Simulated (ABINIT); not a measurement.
# MgH2O2 (C2): a self-consistent loop beyond G0W0, cycle by cycle, part 2 of 3

Wanted: G0W0 and self-consistent gaps of MgH2O2 (C2), with the cost of the cycles.

ABINIT 10.8.3; LDA and many-body steps on it, plane waves. Known limits of the many-body steps: not at the basis limit; coarse k mesh.

So far. Step 5 (evGW0, cycle 1): Against G0W0 in ABINIT (4×4×2 mesh, 63 bands, screening to 130.6 eV, Godby-Needs plasmon pole), the gap moves by +0.571 eV. This first cycle still uses the starting levels; it takes the full correction, at all points of the mesh, and its linearised value is 6.876 eV. Step 6 (evGW0, cycle 2): Against the cycle before, the gap moves by −0.126 eV.

### Step 7. evGW0, cycle 3

Level of this step: evGW0 on LDA, plane waves, norm-conserving pseudopotentials (ABINIT).

Input file run.abi:

```
acell 3*1.0 Angstrom
rprim 
  2.757685000000 -1.585117000000 0.000000000000
  2.757685000000 1.585117000000 0.000000000000
  -0.421957000000 0.000000000000 4.872083000000
ntypat 3
znucl 12 1 8
natom 5
typat 1 2 2 3 3
xred 
  0.969525000000 0.030475000000 -0.000000000000
  0.192992000000 0.412424000000 0.592471000000
  0.587576000000 0.807008000000 0.407529000000
  0.283862000000 0.341340000000 0.784642000000
  0.658660000000 0.716138000000 0.215358000000
pp_dirpath "pseudos"
pseudos "Mg.upf, H.upf, O.upf"
ecut 38
ngkpt 4 4 2
nshiftk 1
shiftk 0 0 0
kptopt 1
chksymbreak 0
istwfk *1
occopt 1
irdwfk 1
optdriver 4
nband 63
gwcalctyp 10
ecutsigx 38
symsigma 1
nkptgw 14
kptgw 
  0.0000000000 0.0000000000 0.0000000000
  0.2500000000 0.0000000000 0.0000000000
  0.5000000000 0.0000000000 0.0000000000
  0.2500000000 0.2500000000 0.0000000000
  0.5000000000 0.2500000000 0.0000000000
  -0.2500000000 0.2500000000 0.0000000000
  0.5000000000 0.5000000000 0.0000000000
  0.0000000000 0.0000000000 0.5000000000
  0.2500000000 0.0000000000 0.5000000000
  0.5000000000 0.0000000000 0.5000000000
  0.2500000000 0.2500000000 0.5000000000
  0.5000000000 0.2500000000 0.5000000000
  -0.2500000000 0.2500000000 0.5000000000
  0.5000000000 0.5000000000 0.5000000000
bdgw 
  7 16
  7 16
  7 16
  7 16
  7 16
  7 16
  7 16
  7 16
  7 16
  7 16
  7 16
  7 16
  7 16
  7 16
ecuteps 4.8
irdscr 1
ppmodel 1
irdqps 1
indata_prefix "in"
outdata_prefix "out"
tmpdata_prefix "tmp"
```

The run is started by

```console
> OMP_NUM_THREADS=1 mpirun -n 8 abinit run.abi > log
```

The log of the run:

```text
.Version 10.8.3 of ABINIT. v10.8.2 released Aug 2026.

 Symmetries : space group C2 (#  5); Bravais mC (1-face-center monocl.)
[... echo of the input left out ...]
== DATASET  1 ==================================================================
-   mpi_nproc: 8, omp_nthreads: 1 (-1 if OMP is not activated)

--- !DatasetInfo
iteration_state: {dtset: 1, }
dimensions: {natom: 5, nkpt: 14, mband: 63, nsppol: 1, nspinor: 1, nspden: 1, mpw: 3246, }
cutoff_energies: {ecut:  38.0, pawecutdg:  -1.0, }
[...]
.  kptgw no:  3; Maximum DeltaE = (  -0.008   0.000) for band index: 10
[...]
.  kptgw no: 13; Maximum DeltaE = (  -0.004  -0.000) for band index: 10
.  kptgw no: 14; Maximum DeltaE = (  -0.007  -0.000) for band index: 10

== END DATASET(S) ==============================================================
================================================================================

 -outvars: echo values of variables after computation  --------
           etotal      0.0000000000E+00
            nband          63
             nkpt          14
          spgroup           5
 [... the other variables as echoed above ...]

 Calculation completed.
```

Wall time 36 s (8 MPI ranks of Arm Neoverse V1, shared host); peak memory 2.1 GiB; 4.8 min of CPU time.

This step gave:

* quasiparticle gap on the mesh: 7.319 eV
* gap of the density functional on the mesh: 3.968 eV
* k of the valence top: 0, 0, 0
* k of the conduction bottom: 0, 0, 0
* least direct quasiparticle gap on the computed points: 7.319 eV

Against the cycle before, the gap moves by −0.002 eV.

### Step 8. Screening, 4×4×2 mesh, 63 bands, screening to 130.6 eV

This step: RPA screening on LDA, plane waves, norm-conserving pseudopotentials.

Input file run.abi:

```
acell 3*1.0 Angstrom
rprim 
  2.757685000000 -1.585117000000 0.000000000000
  2.757685000000 1.585117000000 0.000000000000
  -0.421957000000 0.000000000000 4.872083000000
ntypat 3
znucl 12 1 8
natom 5
typat 1 2 2 3 3
xred 
  0.969525000000 0.030475000000 -0.000000000000
  0.192992000000 0.412424000000 0.592471000000
  0.587576000000 0.807008000000 0.407529000000
  0.283862000000 0.341340000000 0.784642000000
  0.658660000000 0.716138000000 0.215358000000
pp_dirpath "pseudos"
pseudos "Mg.upf, H.upf, O.upf"
ecut 38
ngkpt 4 4 2
nshiftk 1
shiftk 0 0 0
kptopt 1
chksymbreak 0
istwfk *1
occopt 1
irdwfk 1
optdriver 3
nband 63
ecuteps 4.8
inclvkb 2
awtr 1
symchi 1
gwcalctyp 10
mbpt_sciss 3.801 eV
nqptdm 1
qptdm 
  0 0 0
indata_prefix "in"
outdata_prefix "out"
tmpdata_prefix "tmp"
```

The log of the run:

```text
.Version 10.8.3 of ABINIT. v10.8.2 released Aug 2026.

 Symmetries : space group C2 (#  5); Bravais mC (1-face-center monocl.)
[... echo of the input left out ...]
== DATASET  1 ==================================================================
-   mpi_nproc: 8, omp_nthreads: 1 (-1 if OMP is not activated)

--- !DatasetInfo
iteration_state: {dtset: 1, }
dimensions: {natom: 5, nkpt: 14, mband: 63, nsppol: 1, nspinor: 1, nspden: 1, mpw: 3246, }
cutoff_energies: {ecut:  38.0, pawecutdg:  -1.0, }
electrons: {nelect:   2.40000000E+01, charge:   0.00000000E+00, occopt:   1.00000000E+00, tsmear:   1.00000000E-02, }

 SCREENING: Calculation of the susceptibility and dielectric matrices

 Based on a program developped by R.W. Godby, V. Olevano, G. Onida, and L. Reining.
 Incorporated in ABINIT by V. Olevano, G.-M. Rignanese, and M. Torrent.
.Using double precision arithmetic ; gwpc =  8

[... cell and pseudopotentials left out ...]
--------------------------------------------------------------------------------

 ==== K-mesh for the wavefunctions ====
 Number of points in the irreducible wedge :    14
[... list of points left out ...]
 Together with  2 symmetry operations and time-reversal symmetry
 yields    32 points in the full Brillouin Zone.

 ==== Q-mesh for the screening function ====
 Number of points in the irreducible wedge :    14
[... list of points left out ...]
 Together with  2 symmetry operations and time-reversal symmetry
 yields    32 points in the full Brillouin Zone.

 setmesh: FFT mesh size selected  =    24x   24x   36
          total number of points  =        20736

 vcoul_init : cutoff-mode = AUXILIARY_FUNCTION
 q-points for optical limit:   1
     1)      0.000010    0.000020    0.000030

 Dielectric matrix will be calculated only for some
 selected q points provided by the user through the input variables
 nqptdm and qptdm

- screening: taking advantage of time-reversal symmetry
- Maximum band index for partially occupied states nbvw = 12
- Remaining bands to be divided among processors   nbcw = 51
- Number of bands treated by each node ~6

 rdqps: reading QP wavefunctions of the previous step
        looking for file in_QPS
 file not found, 1st iteration initialized with KS eigenelements

 screening : performing a first self-consistency
 update of the energies in W by a scissor operator
 applying a scissor operator of [eV] :   3.801

 Number of electrons calculated from density =   24.0000; Expected =   24.0000
 average of density, n =  0.083496
 r_s =    1.4193
 omega_plasma =   27.8732 [eV]

 calculating chi0 at frequencies [eV] :
  1    0.000000E+00    0.000000E+00
  2    0.000000E+00    2.787325E+01

--------------------------------------------------------------------------------
  q-point number  1        q = ( 0.000000, 0.000000, 0.000000) [r.l.u.]
--------------------------------------------------------------------------------
[... chi0 elements left out ...]
 For q-point:  0.000010 0.000020 0.000030
  dielectric constant =   2.2107
  dielectric constant without local fields =   2.3568

  Average fulfillment of the sum rule on Im[epsilon] for q-point    1 :     54.22  [%]
[... wings left out ...]
== END DATASET(S) ==============================================================
================================================================================

 -outvars: echo values of variables after computation  --------
           etotal      0.0000000000E+00
            nband          63
             nkpt          14
          spgroup           5
 [... the other variables as echoed above ...]

 Calculation completed.
```

Wall time 4.3 s (8 MPI ranks); peak memory 1 GiB; 34 s of CPU time.

This step gave:

```
ε∞ with local fields, on this mesh, along the program's q direction : 2.211
the same without local fields                                       : 2.357
plasma frequency                                                    : 27.87 eV
plane waves in the screening matrix                                 : 137
```

This screening uses the functional's bands under a rigid shift, the mean opening of the cycle before.

### Step 9. Screening, 4×4×2 mesh, 63 bands, screening to 130.6 eV

This step: RPA screening on LDA from quasiparticle energies, plane waves, norm-conserving pseudopotentials.

run.abi, as its differences from that of step 8:

```diff
@@ -32,7 +32,19 @@
 symchi 1
+irdqps 1
 gwcalctyp 10
-mbpt_sciss 3.801 eV
-nqptdm 1
+nqptdm 13
 qptdm 
-  0 0 0
+  0.2500000000 0.0000000000 0.0000000000
+  0.5000000000 0.0000000000 0.0000000000
+  0.2500000000 0.2500000000 0.0000000000
+  0.5000000000 0.2500000000 0.0000000000
+  -0.2500000000 0.2500000000 0.0000000000
+  0.5000000000 0.5000000000 0.0000000000
+  0.0000000000 0.0000000000 0.5000000000
+  0.2500000000 0.0000000000 0.5000000000
+  0.5000000000 0.0000000000 0.5000000000
+  0.2500000000 0.2500000000 0.5000000000
+  0.5000000000 0.2500000000 0.5000000000
+  -0.2500000000 0.2500000000 0.5000000000
+  0.5000000000 0.5000000000 0.5000000000
 indata_prefix "in"
```

Input file mrgscr.stdin:

```
2
merged
q0_SCR
out_SCR
1
```

The run is started by

```console
> OMP_NUM_THREADS=1 mpirun -n 8 abinit run.abi > log; mrgscr < mrgscr.stdin
```

The log of the run:

```text
.Version 10.8.3 of ABINIT. v10.8.2 released Aug 2026.

 Symmetries : space group C2 (#  5); Bravais mC (1-face-center monocl.)
[... echo of the input left out ...]
== DATASET  1 ==================================================================
-   mpi_nproc: 8, omp_nthreads: 1 (-1 if OMP is not activated)

--- !DatasetInfo
iteration_state: {dtset: 1, }
dimensions: {natom: 5, nkpt: 14, mband: 63, nsppol: 1, nspinor: 1, nspden: 1, mpw: 3246, }
cutoff_energies: {ecut:  38.0, pawecutdg:  -1.0, }
[...]
q-point number  1        q = ( 0.250000, 0.000000, 0.000000) [r.l.u.]
--------------------------------------------------------------------------------
[... chi0 elements left out ...]
  Average fulfillment of the sum rule on Im[epsilon] for q-point    2 :     62.91  [%]

--------------------------------------------------------------------------------
  q-point number  2        q = ( 0.500000, 0.000000, 0.000000) [r.l.u.]
--------------------------------------------------------------------------------
[... chi0 elements left out ...]
  Average fulfillment of the sum rule on Im[epsilon] for q-point    3 :     56.13  [%]

 [... 11 further q-points ...]
```

Elapsed: 12 s, on 8 MPI ranks; peak memory 1.2 GiB.

This step gave:

```
plasma frequency                    : 27.87 eV
plane waves in the screening matrix : 137
```

This screening reads the quasiparticle levels of the cycle before.

### Step 10. evGW, cycle 1

This step: evGW on LDA, plane waves, norm-conserving pseudopotentials.

run.abi, as its differences from that of step 9:

```diff
@@ -26,12 +26,10 @@
 irdwfk 1
-optdriver 3
+optdriver 4
 nband 63
-ecuteps 4.8
-inclvkb 2
-awtr 1
-symchi 1
-irdqps 1
 gwcalctyp 10
-nqptdm 13
-qptdm 
+ecutsigx 38
+symsigma 1
+nkptgw 14
+kptgw 
+  0.0000000000 0.0000000000 0.0000000000
   0.2500000000 0.0000000000 0.0000000000
@@ -49,2 +47,21 @@
   0.5000000000 0.5000000000 0.5000000000
+bdgw 
+  7 16
+  7 16
+  7 16
+  7 16
+  7 16
+  7 16
+  7 16
+  7 16
+  7 16
+  7 16
+  7 16
+  7 16
+  7 16
+  7 16
+ecuteps 4.8
+irdscr 1
+ppmodel 1
+irdqps 1
 indata_prefix "in"
```

The run is started by

```console
> OMP_NUM_THREADS=1 mpirun -n 8 abinit run.abi > log
```

The log of the run:

```text
.Version 10.8.3 of ABINIT. v10.8.2 released Aug 2026.

 Symmetries : space group C2 (#  5); Bravais mC (1-face-center monocl.)
[... echo of the input left out ...]
== DATASET  1 ==================================================================
-   mpi_nproc: 8, omp_nthreads: 1 (-1 if OMP is not activated)

--- !DatasetInfo
iteration_state: {dtset: 1, }
dimensions: {natom: 5, nkpt: 14, mband: 63, nsppol: 1, nspinor: 1, nspden: 1, mpw: 3246, }
cutoff_energies: {ecut:  38.0, pawecutdg:  -1.0, }
[...]
.  kptgw no:  3; Maximum DeltaE = (   0.249   0.000) for band index:  3
[...]
.  kptgw no: 13; Maximum DeltaE = (  -0.375  -0.000) for band index:  1
.  kptgw no: 14; Maximum DeltaE = (  -0.377   0.000) for band index:  1

== END DATASET(S) ==============================================================
================================================================================

 -outvars: echo values of variables after computation  --------
           etotal      0.0000000000E+00
            nband          63
             nkpt          14
          spgroup           5
 [... the other variables as echoed above ...]

 Calculation completed.
```

The job ended after 36 s (8 MPI ranks; peak memory 2.1 GiB; 4.8 min of CPU time).

Numbers from this step:

```yaml
quasiparticle_gap_on_the_mesh: 8.015 eV
gap_of_the_density_functional_on_the_mesh: 3.968 eV
k_of_the_valence_top: 0, 0, 0
k_of_the_conduction_bottom: 0, 0, 0
least_direct_quasiparticle_gap_on_the_computed_points: 8.015 eV
```

Against G0W0 in ABINIT (4×4×2 mesh, 63 bands, screening to 130.6 eV, Godby-Needs plasmon pole), the gap moves by +1.139 eV.

### Step 11. Screening, 4×4×2 mesh, 63 bands, screening to 130.6 eV

This step: RPA screening on LDA, plane waves, norm-conserving pseudopotentials.

Input file run.abi:

```
acell 3*1.0 Angstrom
rprim 
  2.757685000000 -1.585117000000 0.000000000000
  2.757685000000 1.585117000000 0.000000000000
  -0.421957000000 0.000000000000 4.872083000000
ntypat 3
znucl 12 1 8
natom 5
typat 1 2 2 3 3
xred 
  0.969525000000 0.030475000000 -0.000000000000
  0.192992000000 0.412424000000 0.592471000000
  0.587576000000 0.807008000000 0.407529000000
  0.283862000000 0.341340000000 0.784642000000
  0.658660000000 0.716138000000 0.215358000000
pp_dirpath "pseudos"
pseudos "Mg.upf, H.upf, O.upf"
ecut 38
ngkpt 4 4 2
nshiftk 1
shiftk 0 0 0
kptopt 1
chksymbreak 0
istwfk *1
occopt 1
irdwfk 1
optdriver 3
nband 63
ecuteps 4.8
inclvkb 2
awtr 1
symchi 1
gwcalctyp 10
mbpt_sciss 4.550 eV
nqptdm 1
qptdm 
  0 0 0
indata_prefix "in"
outdata_prefix "out"
tmpdata_prefix "tmp"
```

The log of the run:

```text
.Version 10.8.3 of ABINIT. v10.8.2 released Aug 2026.

 Symmetries : space group C2 (#  5); Bravais mC (1-face-center monocl.)
[... echo of the input left out ...]
== DATASET  1 ==================================================================
-   mpi_nproc: 8, omp_nthreads: 1 (-1 if OMP is not activated)

--- !DatasetInfo
iteration_state: {dtset: 1, }
dimensions: {natom: 5, nkpt: 14, mband: 63, nsppol: 1, nspinor: 1, nspden: 1, mpw: 3246, }
cutoff_energies: {ecut:  38.0, pawecutdg:  -1.0, }
[...]
[... chi0 elements left out ...]
 For q-point:  0.000010 0.000020 0.000030
  dielectric constant =   2.1583
  dielectric constant without local fields =   2.2953

  Average fulfillment of the sum rule on Im[epsilon] for q-point    1 :     55.35  [%]
[... wings left out ...]
== END DATASET(S) ==============================================================
================================================================================

 -outvars: echo values of variables after computation  --------
           etotal      0.0000000000E+00
            nband          63
             nkpt          14
          spgroup           5
 [... the other variables as echoed above ...]

 Calculation completed.
```

It took 4.3 s on 8 MPI ranks; peak memory 1 GiB; 34 s of CPU time.

Numbers from this step:

```
ε∞ with local fields, on this mesh, along the program's q direction : 2.158
the same without local fields                                       : 2.295
plasma frequency                                                    : 27.87 eV
plane waves in the screening matrix                                 : 137
```

This screening uses the functional's bands under a rigid shift, the mean opening of the cycle before.

### Step 12. Screening, 4×4×2 mesh, 63 bands, screening to 130.6 eV

This step: RPA screening on LDA from quasiparticle energies, plane waves, norm-conserving pseudopotentials.

run.abi, as its differences from that of step 11:

```diff
@@ -32,7 +32,19 @@
 symchi 1
+irdqps 1
 gwcalctyp 10
-mbpt_sciss 4.550 eV
-nqptdm 1
+nqptdm 13
 qptdm 
-  0 0 0
+  0.2500000000 0.0000000000 0.0000000000
+  0.5000000000 0.0000000000 0.0000000000
+  0.2500000000 0.2500000000 0.0000000000
+  0.5000000000 0.2500000000 0.0000000000
+  -0.2500000000 0.2500000000 0.0000000000
+  0.5000000000 0.5000000000 0.0000000000
+  0.0000000000 0.0000000000 0.5000000000
+  0.2500000000 0.0000000000 0.5000000000
+  0.5000000000 0.0000000000 0.5000000000
+  0.2500000000 0.2500000000 0.5000000000
+  0.5000000000 0.2500000000 0.5000000000
+  -0.2500000000 0.2500000000 0.5000000000
+  0.5000000000 0.5000000000 0.5000000000
 indata_prefix "in"
```

mrgscr.stdin is that of step 9.

The run is started by

```console
> OMP_NUM_THREADS=1 mpirun -n 8 abinit run.abi > log; mrgscr < mrgscr.stdin
```

The log of the run:

```text
.Version 10.8.3 of ABINIT. v10.8.2 released Aug 2026.

 Symmetries : space group C2 (#  5); Bravais mC (1-face-center monocl.)
[... echo of the input left out ...]
== DATASET  1 ==================================================================
-   mpi_nproc: 8, omp_nthreads: 1 (-1 if OMP is not activated)

--- !DatasetInfo
iteration_state: {dtset: 1, }
dimensions: {natom: 5, nkpt: 14, mband: 63, nsppol: 1, nspinor: 1, nspden: 1, mpw: 3246, }
cutoff_energies: {ecut:  38.0, pawecutdg:  -1.0, }
[...]
q-point number  1        q = ( 0.250000, 0.000000, 0.000000) [r.l.u.]
--------------------------------------------------------------------------------
[... chi0 elements left out ...]
  Average fulfillment of the sum rule on Im[epsilon] for q-point    2 :     64.02  [%]

--------------------------------------------------------------------------------
  q-point number  2        q = ( 0.500000, 0.000000, 0.000000) [r.l.u.]
--------------------------------------------------------------------------------
[... chi0 elements left out ...]
  Average fulfillment of the sum rule on Im[epsilon] for q-point    3 :     56.91  [%]

 [... 11 further q-points ...]
```

It took 12 s on 8 MPI ranks; peak memory 1.2 GiB.

This step gave:

```yaml
plasma_frequency: 27.87 eV
plane_waves_in_the_screening_matrix: 137
```

This screening reads the quasiparticle levels of the cycle before.

### Step 13. evGW, cycle 2

This step: evGW on LDA, plane waves, norm-conserving pseudopotentials.

run.abi, as its differences from that of step 12:

```diff
@@ -26,12 +26,10 @@
 irdwfk 1
-optdriver 3
+optdriver 4
 nband 63
-ecuteps 4.8
-inclvkb 2
-awtr 1
-symchi 1
-irdqps 1
 gwcalctyp 10
-nqptdm 13
-qptdm 
+ecutsigx 38
+symsigma 1
+nkptgw 14
+kptgw 
+  0.0000000000 0.0000000000 0.0000000000
   0.2500000000 0.0000000000 0.0000000000
@@ -49,2 +47,21 @@
   0.5000000000 0.5000000000 0.5000000000
+bdgw 
+  7 16
+  7 16
+  7 16
+  7 16
+  7 16
+  7 16
+  7 16
+  7 16
+  7 16
+  7 16
+  7 16
+  7 16
+  7 16
+  7 16
+ecuteps 4.8
+irdscr 1
+ppmodel 1
+irdqps 1
 indata_prefix "in"
```

The run is started by

```console
> OMP_NUM_THREADS=1 mpirun -n 8 abinit run.abi > log
```

The log of the run:

```text
.Version 10.8.3 of ABINIT. v10.8.2 released Aug 2026.

 Symmetries : space group C2 (#  5); Bravais mC (1-face-center monocl.)
[... echo of the input left out ...]
== DATASET  1 ==================================================================
-   mpi_nproc: 8, omp_nthreads: 1 (-1 if OMP is not activated)

--- !DatasetInfo
iteration_state: {dtset: 1, }
dimensions: {natom: 5, nkpt: 14, mband: 63, nsppol: 1, nspinor: 1, nspden: 1, mpw: 3246, }
cutoff_energies: {ecut:  38.0, pawecutdg:  -1.0, }
[...]
.  kptgw no:  3; Maximum DeltaE = (  -0.048  -0.000) for band index:  2
[...]
.  kptgw no: 13; Maximum DeltaE = (   0.024  -0.000) for band index:  6
.  kptgw no: 14; Maximum DeltaE = (   0.029  -0.000) for band index:  5

== END DATASET(S) ==============================================================
================================================================================

 -outvars: echo values of variables after computation  --------
           etotal      0.0000000000E+00
            nband          63
             nkpt          14
          spgroup           5
 [... the other variables as echoed above ...]

 Calculation completed.
```

It took 36 s on 8 MPI ranks; peak memory 2.1 GiB; 4.8 min of CPU time.

Numbers from this step:

| Quantity | Value |
| --- | --- |
| quasiparticle gap on the mesh | 8.103 eV |
| gap of the density functional on the mesh | 3.968 eV |
| k of the valence top | 0, 0, 0 |
| k of the conduction bottom | 0, 0, 0 |
| least direct quasiparticle gap on the computed points | 8.103 eV |

Against the cycle before, the gap moves by +0.088 eV.

[end of part 2 of 3]

[Paths, hosts, dates, memory and timing lines, banners, echoed tables and standing remarks are left out of the program output.]

[Logs are printed without paths, hosts, clocks, repeated set-up lines and the standing remarks that a program may print on its own settings, such as how far it seeks lower states.]

[Runs of the session that timed out or met a known fault of the program may be left out.]

[Hosts, paths, dates, database ids (printed as entryN), source tags and the programs' standing remarks are cut or masked in the printed files.]

[G0W0 gaps are taken among the corrected bands and points alone; a level outside them can change the order at an edge.]

[Where the unnamed code stands beside ABINIT at settings called matched, ABINIT's density can come from a denser mesh and the files from another edition; pairs whose starting gaps differed by over 0.03 eV were left out, so agreement reads better than it is.]
